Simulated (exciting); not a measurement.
Two BSE runs for the Zn K edge of ZnF2, space group P4_2/mnm. Run A: exciting, all-electron LAPW+lo, PBEsol, exchange and screened direct term (singlet BSE), 3×3×5 shifted k points, 25 conduction bands, |G+q| up to 3 bohr⁻¹, full RPA screening with nempty = 51, Lorentzian half width 0.83 eV. Run B has a fault in its input.

Energy from the Kohn–Sham onset, core level to the lowest empty state found on the meshes used; one zero for both, scaled to A's maximum:

```
E (eV)     A     B
  -6.0  0.02  0.02
  -5.5  0.02  0.03
  -5.0  0.02  0.03
  -4.5  0.02  0.04
  -4.0  0.03  0.04
  -3.5  0.03  0.05
  -3.0  0.04  0.05
  -2.5  0.04  0.07
  -2.0  0.05  0.08
  -1.5  0.06  0.10
  -1.0  0.07  0.14
  -0.5  0.09  0.19
   0.0  0.13  0.27
   0.5  0.17  0.39
   1.0  0.23  0.54
   1.5  0.30  0.74
   2.0  0.40  0.98
   2.5  0.54  1.11
   3.0  0.70  1.16
   3.5  0.87  1.16
   4.0  0.96  1.13
   4.5  0.96  1.06
   5.0  1.00  0.87
   5.5  0.93  0.70
   6.0  0.81  0.66
   6.5  0.78  0.67
   7.0  0.82  0.66
   7.5  0.82  0.59
   8.0  0.76  0.52
   8.5  0.68  0.47
   9.0  0.61  0.43
   9.5  0.56  0.38
  10.0  0.49  0.33
  10.5  0.43  0.31
  11.0  0.39  0.30
  11.5  0.37  0.28
  12.0  0.35  0.27
  12.5  0.33  0.27
  13.0  0.34  0.27
  13.5  0.33  0.25
  14.0  0.28  0.21
  14.5  0.25  0.19
  15.0  0.24  0.20
  15.5  0.25  0.22
  16.0  0.27  0.24
  16.5  0.30  0.25
  17.0  0.29  0.22
  17.5  0.26  0.20
  18.0  0.24  0.18
  18.5  0.22  0.17
  19.0  0.21  0.17
  19.5  0.20  0.16
  20.0  0.18  0.15
  20.5  0.17  0.14
  21.0  0.17  0.14
  21.5  0.17  0.14
  22.0  0.17  0.14
  22.5  0.16  0.12
```

**Question.** What most likely went wrong in run B?

Far too few empty states in the screening (empty states in the screening from 51 to 8). Against run A the r.m.s. difference is 39 %. Moving the earlier curve by -1.5 eV leaves 16 %. The highest maximum lies at 3.2 eV (1.16), against 5.0 eV (1.00). The first bright state moves from 2.14 to 0.31 eV. Too few states underscreen, so the attraction is too strong. Other settings could leave a like mark; this is the change that was made.

Wall times in the study that this comes from, which may hold more runs than are used here (exciting, PBEsol, LAPW, ZnF2, 6 atoms, k-mesh 3×3×5), all on 2 MPI ranks of Intel Xeon at 2.50GHz (Skylake/Cascade Lake), shared host:

| run | empty bands | runs | wall time |
| --- | --- | --- | --- |
| SCF | – | 2 | 3 to 3.9 min each |
| core-level BSE | 25 | 1 | 49 min |
| core-level BSE, from stored matrix elements (altered settings) | 25 | 1 | 19 min |

Each time is that of one step. Some steps read the files of earlier runs, which need not all be listed here.

[Banner, clock and machine lines of the logs are left out without a mark of their own.]

[Logs are printed without paths, hosts, clocks, repeated set-up lines and the standing remarks that a program may print on its own settings, such as how far it seeks lower states.]

[Hosts, paths, dates, database ids (printed as entryN), source tags and the programs' standing remarks are cut or masked in the printed files.]
